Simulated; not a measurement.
# Lattice dynamics of LaTaN2O (Fmmm)

Aim: the phonons of LaTaN2O (Fmmm) at a cell relaxed beforehand at this level.

Calculated with an electronic-structure code; DFT PBEsol, scalar-relativistic, plane waves, PAW; PAW set soft_1.

## (1) The structure

It takes space group Fmmm (No. 69, orthorhombic). Conventional cell: a = 7.850 Å, b = 7.973 Å, c = 8.245 Å, α = 90.00°, β = 90.00°, γ = 90.00°. Nearest to La lie 8 N at 2.50 to 3.23 Å and 4 O at 2.56 to 3.22 Å. Ta has 2 O at 2.03 Å and 4 N at 2.05 to 2.06 Å nearest. Nearest to N lie 2 Ta at 2.06 Å and 4 La at 2.80 Å. N has 2 Ta at 2.05 Å and 4 La at 2.50 to 3.23 Å nearest. Nearest to O lie 2 Ta at 2.03 Å and 4 La at 2.56 to 3.22 Å. Farther neighbours and most contacts between anions are not listed.

As a file:

```
La Ta N O
1.0
     3.92515   -3.98638   -0.01214
     3.92515    3.98638   -0.01214
    -3.91240    0.00000    4.13486
La Ta N O
2 2 4 2
Direct
  0.25371 0.25371 0.50742
  0.74629 0.74629 0.49258
  0.00000 0.50000 0.00000
  0.50000 0.00000 0.00000
  0.24999 0.75001 0.50000
  0.31346 0.31346 0.00001
  0.75001 0.24999 0.50000
  0.68654 0.68654 0.99999
  0.81417 0.18583 0.00000
  0.18583 0.81417 0.00000
```

## (2) Modes at Γ

The cell comes from relaxations at this level that are not shown. The zone centre is the only wavevector solved here; it holds the modes that light can see, as far as symmetry allows. The response to a homogeneous field gives the Born charges and the dielectric tensor, and its change with displacement the Raman tensors.

Contents of input.yaml:

```yaml
crystal:
  lattice:
    - [3.9251533539, -3.9863805345, -0.0121385102]
    - [3.9251533539, 3.9863805345, -0.0121385102]
    - [-3.9123962196, 0.0, 4.1348569397]
  atoms:
    - { symbol: La, position: [0.253710539, 0.253710539, 0.5074224045] }
    - { symbol: La, position: [0.746289461, 0.746289461, 0.4925775955] }
    - { symbol: Ta, position: [0.0, 0.5, 0.0] }
    - { symbol: Ta, position: [0.5, 0.0, 0.0] }
    - { symbol: "N", position: [0.2499931126, 0.7500068874, 0.5] }
    - { symbol: "N", position: [0.313459316, 0.313459316, 9.7305e-06] }
    - { symbol: "N", position: [0.7500068874, 0.2499931126, 0.5] }
    - { symbol: "N", position: [0.686540684, 0.686540684, 0.9999902695] }
    - { symbol: O, position: [0.8141739051, 0.1858260949, 0.0] }
    - { symbol: O, position: [0.1858260949, 0.8141739051, 0.0] }
kpoints:
  mp_grid: { grid: [12, 12, 12] }
hamiltonian:
  xc: pbesol
  pseudopotentials: { kind: paw, paw: { folder: soft_1 }, xc_functional: pbe }
scf:
  occupations: { method: fixed }
output:
  eigenvalues: true
phonons:
  method: dfpt
  dielectric: true
  rigid_motions: translations
  raman: true
```

Command:

```sh
dft run input.yaml --threads 16 --pin off --max-ram 61440MiB --backend cuda --events-out ev --progress --plain --runs-dir out
```

Numbers of over 12 decimals in the logs are rounded to 6 here.

Log:

```text
Warning: at least one further symmetry operation maps every atom of the structure, as the run holds it, onto an atom to within 2.38e-5 (fractional), and is not used: no operation is sought that the atoms, as the run holds them, miss by more than 2.00e-5, twice crystal.symmetry.tolerance (1.0e-5). The run uses 4 unitary operations. The run imposes no operation that its atoms and lattice do not hold. Figures that only  [...]
Engine: dft, aarch64-unknown-linux-gnu
Pseudopotentials: kind: paw
Pseudopotential: La, paw, valence charge 11, recommended cutoff 420 eV (normal), soft_1/La.paw
Pseudopotential: Ta, paw, valence charge 13, recommended cutoff 420 eV (normal), soft_1/Ta.paw
Pseudopotential: N, paw, valence charge 5, recommended cutoff 420 eV (normal), soft_1/N.paw
Pseudopotential: O, paw, valence charge 6, recommended cutoff 420 eV (normal), soft_1/O.paw
Functional definition: PBEsol
  exchange = pbesol_x
  correlation = pbesol_c
[...]
Crystal: 10 atoms, lattice volume = 129.019 Å³
Basis set: ecut = 420 eV, 2549 PW (Γ), exchange–correlation on 80×80×80 points (8 copies of the dense FFT grid, shifted against one another)
Bands: 50, of which v1, the nominal top of the filled ones, is band 40 counted from 1 (39 counted from 0)
Symmetry: 4 space group operations
k-points: 868 of 1728 (irreducible under 1 space group operation, time reversal used)
Non-local potential: La, projectors of the file, l = 0: 3, l = 1: 2, l = 2: 2, l = 3: 3
Non-local potential: Ta, projectors of the file, l = 0: 3, l = 1: 2, l = 2: 2, l = 3: 1
Non-local potential: N, projectors of the file, l = 0: 2, l = 1: 2, l = 2: 1
Non-local potential: O, projectors of the file, l = 0: 2, l = 1: 2, l = 2: 1
PAW form: soft (Blöchl's): semilocal exchange-correlation on the pseudo side does not see the compensation charge
PAW frozen core: La, regenerated for the run's functional, and the local potential with it (the file was generated under x = pbe(κ = 0.804, μ = 0.219515), c = pbe(β = 0.066725))
PAW frozen core: Ta, regenerated for the run's functional, and the local potential with it (the file was generated under x = pbe(κ = 0.804, μ = 0.219515), c = pbe(β = 0.066725))
PAW frozen core: N, regenerated for the run's functional, and the local potential with it (the file was generated under x = pbe(κ = 0.804, μ = 0.219515), c = pbe(β = 0.066725))
PAW frozen core: O, regenerated for the run's functional, and the local potential with it (the file was generated under x = pbe(κ = 0.804, μ = 0.219515), c = pbe(β = 0.066725))
PAW one-centre angular grid: La, 590 points (default); XC on 64 Gauss nodes
PAW one-centre angular grid: Ta, 590 points (default); XC on 64 Gauss nodes
PAW one-centre angular grid: N, 110 points (default); XC on 64 Gauss nodes
[...]
Initial density: superposition of atomic densities (chi_scale 0.1, normalization cell, long waves kept (reshape's long-wave potential 0.00 eV rms))
Initial wavefunctions: pseudopotential atomic-orbital guess
[...]
Functional: x = pbesol(κ = 0.804, μ = 0.123457), c = pbesol(β = 0.046)
SCF iter   1: F=—  HF=-34593.471974 eV  |F-HF|=—  |Δ(HF+E_count)|=         —  Δρ=1.08e-1  dr2=2.14e1  ethr=3.10e-3  ⟨swp⟩=3.1  Hψ=136691  notcnv=0  defer=3826
preconditioner: auto → Resta (q_TF=auto, 2.519 Å⁻¹)  ε∞=6.9  [insulator: Δε(μ)=1.547 eV  Ē_g=10.399 eV  n_scr=26 (ndim 8)  ℏωp=25.3 eV  f_vac=0.000  ε∞_Penn≈6.9]
SCF iter   2: F=—  HF=-34589.208082 eV  |F-HF|=—  |Δ(HF+E_count)|=    4.26e0  Δρ=4.80e-2  dr2=1.99e0  ethr=3.10e-3  ⟨swp⟩=4.4  Hψ=120679  notcnv=0  defer=5663
[...]
SCF 1 converged in 14 iterations: F = -34588.734327 eV  dr2 = 5.46e-11
[...]
SCF 1 converged in 8 iterations: F = -34588.617416 eV  dr2 = 2.48e-11
[...]
SCF converged after 14 iterations
[...]
453.19      1            43.9352                 0.0000               —
        467.52      1             0.0000               525.7178           0.535
        488.06      1             0.0000                10.8005           0.750
        555.15      1            65.9711                 0.0000               —
        596.91      1            55.8411                 0.0000               —
        602.07      1             0.0000              1132.0597           0.750
        623.90      1             0.0000              1057.0968           0.750
        672.57      1           110.0314                 0.0000               —
        900.48      1             0.0000                 2.3084           0.750
  optical modes at Γ + LO–TO along q̂ = [0.0000, 1.0000, 0.0000]:
      ω (cm⁻¹)  modes    IR ((D/Å)²/amu)  static Raman (Å⁴/amu)  depolarisation
        -79.38      1            87.4592                 0.0000               —
        -55.62      1           171.4076                 0.0000               —
        -42.04      1             0.0000               780.7982           0.750
         88.18      1             0.0000                29.1176           0.750
        125.94      1             0.2269                 0.0000               —
        136.49      1             8.6609                 0.0000               —
        142.16      1             0.0000               453.0208           0.229
        148.51      1             0.0000                61.5768           0.750
        155.68      1             0.0000                29.9676           0.750
        180.45      1            88.0390                 0.0000               —
        221.61      1             0.5870                 0.0000               —
        223.00      1             0.2225                 0.0000               —
        227.04      1             0.0000                 0.0000               —
        267.49      1             1.7497                 0.0000               —
        269.01      1            34.6905                 0.0000               —
        322.40      1             0.0000              1254.1814           0.009
        337.70      1             7.7995                 0.0000               —
        423.73      1            67.1408                 0.0000               —
        430.14      1             0.0000               457.4785           0.750
        467.52      1             0.0000               525.7178           0.535
        488.06      1             0.0000                10.8005           0.750
        572.14      1            25.8822                 0.0000               —
        596.91      1            55.8418                 0.0000               —
        602.07      1             0.0000              1132.0597           0.750
        623.90      1             0.0000              1057.0968           0.750
        712.61      1           276.6415                 0.0000               —
        900.48      1             0.0000                 2.3084           0.750
  optical modes at Γ + LO–TO along q̂ = [0.0000, 0.0000, 1.0000]:
      ω (cm⁻¹)  modes    IR ((D/Å)²/amu)  static Raman (Å⁴/amu)  depolarisation
       -184.09      1           264.8056                 0.0000               —
        -79.38      1            87.4596                 0.0000               —
        -42.04      1             0.0000               780.7982           0.750
         88.18      1             0.0000                29.1176           0.750
        131.00      1             5.2467                 0.0000               —
        136.49      1             8.6584                 0.0000               —
        138.70      1             0.8035                 0.0000               —
        142.16      1             0.0000               453.0208           0.229
        148.51      1             0.0000                61.5768           0.750
        155.68      1             0.0000                29.9676           0.750
        223.00      1             0.2225                 0.0000               —
        225.35      1             3.3184                 0.0000               —
        227.04      1             0.0000                 0.0000               —
        269.01      1            34.6907                 0.0000               —
        275.38      1             7.0040                 0.0000               —
        322.40      1             0.0000              1254.1814           0.009
        330.53      1             1.8259                 0.0000               —
        430.14      1             0.0000               457.4785           0.750
        467.52      1             0.0000               525.7178           0.535
        478.01      1            70.8753                 0.0000               —
        488.06      1             0.0000                10.8005           0.750
        555.15      1            65.9711                 0.0000               —
        572.14      1            25.8822                 0.0000               —
        602.07      1             0.0000              1132.0597           0.750
        623.90      1             0.0000              1057.0968           0.750
        732.47      1           249.5852                 0.0000               —
        900.48      1             0.0000                 2.3084           0.750
```

The job ended after 3.5 min (1 × NVIDIA GB200 with 16 threads of Arm Neoverse V2, shared host; peak memory 22 GiB; 33 min of CPU time).

Numbers from this step:

```
gap on the k-mesh                                       : 0.6204 eV
volume per atom                                         : 12.90 Å³
sum-rule residual before enforcement                    : 1.84e-4 eV/Å²
miss of the charge sum rule                             : 0.02548 e
estimated error of the dielectric tensor                : 0.08493
estimated error of the Born charges                     : 0.1038 e
point group                                             : 2/m
highest optical mode at the zone centre (no LO-TO term) : 900.5 cm⁻¹
lowest optical zone-centre mode                         : -184.1 cm⁻¹
mean high-frequency dielectric constant                 : 12.03
largest Born charge (third of the trace)                : 9.544 e
top of the zone-centre spectrum with the field          : 900.5 cm⁻¹
```

Without the LO-TO term. Patterns of degenerate modes are one choice out of their space. Modes at Γ, with each element's share of the kinetic energy (negative means imaginary):

```
mode  frequency (cm⁻¹)  symmetry  La %  Ta %  N %  O %
   1            -184.1        Au     0    21   70    9
   2             -79.4        Bu    21     3   65   10
   3             -55.6        Bu    12    41   33   15
   4             -42.0        Bg    22     0   45   33
   5               0.0  acoustic    38    50    8    4
   6               0.0  acoustic    38    50    8    4
   7               0.0  acoustic    38    50    8    4
   8              88.2        Ag    55     0   45    0
   9             131.0        Au    61    32    6    1
  10             136.5        Bu    35    59    6    0
  11             142.2        Ag   100     0    0    0
  12             148.5        Bg    77     0    9   13
  13             155.7        Ag    44     0   56    0
  14             180.4        Bu    50     9   21   20
  15             223.0        Bu     6    63   32    0
  16             225.3        Au     1    86    8    6
  17             227.0        Au     0   100    0    0
  18             269.0        Bu     0    25   70    5
  19             275.4        Au     0    12   19   69
  20             322.4        Ag     0     0   23   77
  21             337.7        Bu     0     0   47   52
  22             430.1        Bg     1     0   46   54
  23             467.5        Ag     0     0   77   23
  24             488.1        Ag     0     0  100    0
  25             555.1        Au     0     0   89   11
  26             572.1        Bu     0     1   20   80
  27             596.9        Bu     0     0   92    8
  28             602.1        Bg     0     0   85   15
  29             623.9        Bg     0     0   32   68
  30             900.5        Bg     0     0   83   17
```

Displacements in mode 1 (-184.1 cm⁻¹), the largest set to 1:
```
La1  0.00  0.00  0.00
La2  0.00  0.00  0.00
Ta3  0.08 -0.16  0.00
Ta4 -0.08 -0.16  0.00
N5   0.00  1.00  0.00
N6   0.00  0.70  0.00
N7   0.00  1.00  0.00
N8   0.00  0.70  0.00
O9   0.00  0.41  0.00
O10  0.00  0.41  0.00
```

Displacements in mode 20 (322.4 cm⁻¹), the largest set to 1:
```
La1  0.00  0.00  0.01
La2  0.00  0.00 -0.01
Ta3  0.00  0.00  0.00
Ta4  0.00  0.00  0.00
N5   0.00  0.00  0.00
N6   0.58  0.00  0.00
N7   0.00  0.00  0.00
N8  -0.58  0.00  0.00
O9   0.00 -1.00  0.00
O10  0.00  1.00  0.00
```

Optical modes at the zone centre, without and with the macroscopic field of the longitudinal modes; each column is sorted by frequency, so a row need not hold one and the same mode. Modes with and without the field, by row:

```
rank among optical modes  no field (cm⁻¹)  q along (1, 0, 0) (cm⁻¹)  q along (0, 1, 0) (cm⁻¹)  q along (0, 0, 1) (cm⁻¹)
                       1           -184.1                    -184.1                     -79.4                    -184.1
                       2            -79.4                     -55.6                     -55.6                     -79.4
                       3            -55.6                       -42                       -42                       -42
                       4              -42                      88.2                      88.2                      88.2
                       5             88.2                     124.6                     125.9                       131
                       6              131                       131                     136.5                     136.5
                       7            136.5                     142.2                     142.2                     138.7
                       8            142.2                     148.5                     148.5                     142.2
                       9            148.5                     155.7                     155.7                     148.5
                      10            155.7                     180.4                     180.4                     155.7
                      11            180.4                     214.7                     221.6                       223
                      12              223                     224.4                       223                     225.3
                      13            225.3                     225.3                       227                       227
                      14              227                       227                     267.5                       269
                      15              269                     275.4                       269                     275.4
                      16            275.4                     322.4                     322.4                     322.4
                      17            322.4                     337.7                     337.7                     330.5
                      18            337.7                     430.1                     423.7                     430.1
                      19            430.1                     453.2                     430.1                     467.5
                      20            467.5                     467.5                     467.5                       478
                      21            488.1                     488.1                     488.1                     488.1
                      22            555.1                     555.1                     572.1                     555.1
                      23            572.1                     596.9                     596.9                     572.1
                      24            596.9                     602.1                     602.1                     602.1
                      25            602.1                     623.9                     623.9                     623.9
                      26            623.9                     672.6                     712.6                     732.5
                      27            900.5                     900.5                     900.5                     900.5
```

Born charge (rows field, columns displacement) (e), principal values of the symmetric part by kind of site:

```
atom  atoms with these values    low  middle   high   mean
 La1                        2   3.76    4.37   4.56   4.23
 Ta3                        2   6.54   10.71  11.38   9.54
  N5                        2  -7.85   -4.16  -3.00  -5.00
  N6                        2  -8.43   -4.19  -2.85  -5.16
  O9                        2  -5.34   -3.04  -2.47  -3.62
```

In full for La1:

```
4.56 0.00 0.00
0.00 3.76 0.00
0.00 0.00 4.37
```

(Part 1 of 2 ends here.)

[Logs are printed without paths, hosts, clocks, repeated set-up lines and the standing remarks that a program may print on its own settings, such as how far it seeks lower states.]

[Hosts, paths, dates, database ids (printed as entryN), source tags and the programs' standing remarks are cut or masked in the printed files.]
